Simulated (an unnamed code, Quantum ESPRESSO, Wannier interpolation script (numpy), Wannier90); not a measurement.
# Spin Hall response of Cs, part 2 of 2

How well does Cs turn a charge current into a spin current?

unnamed code; PBE, plane waves, spinors with spin–orbit coupling; Wannier interpolation.

So far. Step 2 (Self-consistent run): The run, held to time reversal, converged; its Fermi energy lies at 1.98 eV on this program's zero. Step 3 (The Wannier set): The run wrote the overlaps, projections and energies for the next step.

### Step 5. Another try

Level of this step: Wannier interpolation of PBE plane-wave DFT on spinors with spin-orbit coupling, PAW potentials; rigid bands, intrinsic parts (Wannier interpolation script (numpy)).

One choice of the model is changed to see whether the results hang on it: neither subspace iterations nor spread descent (projections alone).

Contents of berry.in:

```
seed = w
model = projections
fermi_energy = 1.98343
temperature = 100
threads = 2
electrons = 1
meshes = 21 21 21  45 45 45
reduce_mesh = true
outer_window = 0.19 24.91
frozen_window = 0.19 4.26
start = atomic
broadening = 0.05
spread_steps = 0
subspace_iterations = 0
bands_file = bands.tsv
path = 0 0 0  0.5 0 0.5  0.625 0.25 0.625  0.375 0.375 0.75  0 0 0  0.5 0.5 0.5
check_window = 1.5
```

Run with:

```console
$ python berry.py berry.in
```

What it wrote:

```text
Wannier interpolation of Berry-phase quantities

 bands 102, functions 8, k-points 27 (3 3 3), neighbours 8
 states in the outer window: 84 to 92; frozen: 2 to 6
 subspace: Omega_I = 44.3047 A^2 [...]; least singular value of the projections 7.03e-04; [...]; share on the trial orbitals 0.8451
 total spread 82.8756 A^2
   n      centre (A)                     spread (A^2)
   1    0.0000    0.0000    0.0000    10.6333
   2    0.0000    0.0000    0.0000    10.6333
   3    0.0000    0.0000    0.0000    10.9168
   4    0.0000    0.0000    0.0000    10.9168
   5    0.0000    0.0000    0.0000     9.9439
   6    0.0000    0.0000    0.0000     9.9439
[...]
sums are averaged over 96 operations of the point group (48 with time reversal)
 Fermi level of the model for 1 electrons at 100 K: 1.4537 eV (-530 meV from the typed one)

 bands on the path within 1.5 eV of the Fermi level: miss against the run's own, r.m.s. 570.6 meV, largest 2127 meV (450 levels)
 model ready after 1 s

 anomalous Hall conductivity at the Fermi level (S/cm)
   mesh            T = 0: yz          zx          xy    |  T: yz          zx          xy       seconds   points summed
   21   21   21          0.0         0.0         0.0  |         0.0         0.0         0.0       0.8      9261
   45   45   45          0.0         0.0         0.0  |         0.0         0.0         0.0       0.3      3240
 mesh 21 21 21: spin Hall z:xy x:yz y:zx     -13.4     -13.4     -13.4; orbital    -272.1    -272.1    -272.1; Nernst   0.000   0.000   0.000
 mesh 45 45 45: spin Hall z:xy x:yz y:zx     -13.1     -13.1     -13.1; orbital    -269.2    -269.2    -269.2; Nernst   0.000   0.000   0.000
 largest part removed by the averaging on the shifted mesh 21 21 21 (noise of model and mesh): ahc 0, shc 0, ohc 1

 at the Fermi level, T = 100 K: states below 1.010, density of states 2.375 /eV a cell
[...]
plasma energies xx yy zz (eV):    4.894    4.894    4.894
[...]
spin Hall conductivity ((hbar/e) S/cm); rows current, columns field
   x         0.0        0.0        0.0
             0.0        0.0      -13.1
             0.0       13.1        0.0
   y         0.0        0.0       13.1
             0.0        0.0        0.0
           -13.1        0.0        0.0
   z         0.0      -13.1        0.0
            13.1        0.0        0.0
             0.0        0.0        0.0
 orbital (atom-centred) Hall conductivity ((hbar/e) S/cm); rows current, columns field
   x         0.0        0.0        0.0
             0.0        0.0     -269.2
             0.0      269.2        0.0
   y         0.0        0.0      269.2
             0.0        0.0        0.0
          -269.2        0.0        0.0
   z         0.0     -269.2        0.0
           269.2        0.0        0.0
             0.0        0.0        0.0
[...]
done after 2 s
```

The job ended after 2.3 s (2 threads of Arm Neoverse V1, shared host; peak memory 0.23 GiB).

Read from the output:

| Item | Value |
| --- | --- |
| gauge-invariant spread | 44.30 Å² |
| miss along the path near the Fermi energy, r.m.s. | 0.5706 eV |
| miss along the path near the Fermi energy, largest | 2.127 eV |
| total spread | 82.88 Å² |

The miss along the path goes from 260 to 571 meV r.m.s. That is beyond the limits, so its sums don't count.

### Step 6. A variant

One choice of the model is changed to see whether the results hang on it: no averaging over the point group.

Contents of berry.in:

```
seed = w
model = projections
fermi_energy = 1.98343
temperature = 100
threads = 2
electrons = 1
meshes = 21 21 21
outer_window = 0.19 24.91
frozen_window = 0.19 4.26
subspace_iterations = 15
spread_steps = 150
start = atomic
broadening = 0.05
symmetrise = false
reduce_mesh = false
bands_file = bands.tsv
path = 0 0 0  0.5 0 0.5  0.625 0.25 0.625  0.375 0.375 0.75  0 0 0  0.5 0.5 0.5
check_window = 1.5
```

Run with:

```console
$ python berry.py berry.in
```

What it wrote:

```text
Wannier interpolation of Berry-phase quantities

 bands 102, functions 8, k-points 27 (3 3 3), neighbours 8
 states in the outer window: 84 to 92; frozen: 2 to 6
 subspace: Omega_I = 33.7236 A^2 after 15 iterations; least singular value of the projections 3.62e-08; spread descent 150 steps; share on the trial orbitals 0.6304
 total spread 113.9017 A^2
   n      centre (A)                     spread (A^2)
   1    0.0599    0.0015   -0.0420    10.9843
   2    0.0187   -0.0480   -0.0887    10.9539
   3   -0.1280   -0.5400   -0.0721    15.3393
   4    0.2964    0.4164    0.4727    14.9466
   5   -0.4233    0.2750   -0.2068    15.3206
   6    0.0775   -0.4456    0.0767    15.3202
[...]
sums are averaged over 1 operations of the point group (0 with time reversal)
 Fermi level of the model for 1 electrons at 100 K: 1.5740 eV (-409 meV from the typed one)

 bands on the path within 1.5 eV of the Fermi level: miss against the run's own, r.m.s. 259.1 meV, largest 1129 meV (471 levels)
 model ready after 2 s

 anomalous Hall conductivity at the Fermi level (S/cm)
   mesh            T = 0: yz          zx          xy    |  T: yz          zx          xy       seconds   points summed
   21   21   21         35.0        18.1        -7.4  |        24.0        28.8        -9.4       0.7      9261
 mesh 21 21 21: spin Hall z:xy x:yz y:zx      65.5     -19.9     173.8; orbital     -58.2     -92.9     -58.8; Nernst   0.142  -0.240  -0.317
 largest part removed by the averaging on the shifted mesh 21 21 21 (noise of model and mesh): ahc 0, shc 0, ohc 0

 at the Fermi level, T = 100 K: states below 0.999, density of states 2.157 /eV a cell
 anomalous Nernst conductivity yz zx xy (A/(m K)):     0.142    -0.240    -0.317
 plasma energies xx yy zz (eV):    2.862    2.705    3.082
 spin moment of the model (muB):    0.007    0.006    0.022
 orbital moment about the atoms (muB):   0.0002  -0.0006  -0.0008
 spin Hall conductivity ((hbar/e) S/cm); rows current, columns field
   x        96.6       73.2      -79.9
           -21.5        2.5      -19.9
           -24.0      -58.4        0.3
   y        98.0       37.2      -17.5
            33.4       31.4      -73.2
           173.8      -95.3     -100.3
   z       -28.0       65.5       20.1
            58.6      -19.2      -14.4
             9.5        3.8       21.8
 orbital (atom-centred) Hall conductivity ((hbar/e) S/cm); rows current, columns field
   x       -23.5        0.4        5.2
            51.1       19.5      -92.9
            -8.4       60.6      -27.8
   y        68.0       -9.1       42.4
           -20.8       17.2       11.4
           -58.8       40.8       43.2
   z       -46.9      -58.2       -8.0
            51.0       -1.1      -21.5
            20.9        5.4       25.6
 Berry curvature dipole D_ab:   0.0156   0.0167  -0.0329  -0.0072  -0.0202   0.0382   0.0600   0.0296  -0.0013

[...]
done after 3 s
```

Run time: 3.4 s. Hardware: 2 threads; peak memory 0.23 GiB.

Numbers from this step:

| Property | Result |
| --- | --- |
| gauge-invariant spread | 33.72 Å² |
| miss along the path near the Fermi energy, r.m.s. | 0.2591 eV |
| miss along the path near the Fermi energy, largest | 1.129 eV |
| total spread | 113.9 Å² |

The miss along the path goes from 260 to 259 meV r.m.s. That is beyond the limits, so its sums don't count.

### Step 7. Results

- Hall conductivities: none obtained

**Reading.** No Hall value is taken from this chain: the model missed its limits, as told above.

[Logs and program files are shortened in this print: banners, set-up blocks, solver, clock and traceback lines can be left out without a mark of their own.]

[Logs are printed without paths, hosts, clocks, repeated set-up lines and the standing remarks that a program may print on its own settings, such as how far it seeks lower states.]

[Hosts, paths, dates, database ids (printed as entryN), source tags and the programs' standing remarks are cut or masked in the printed files.]

[Where a cell is said to come from a database of computed structures, the database is the Materials Project.]

[Lattice constants of own cells that a recipe calls measured were typed without a cited source.]

[This study's Quantum ESPRESSO runs used version 7.5.]
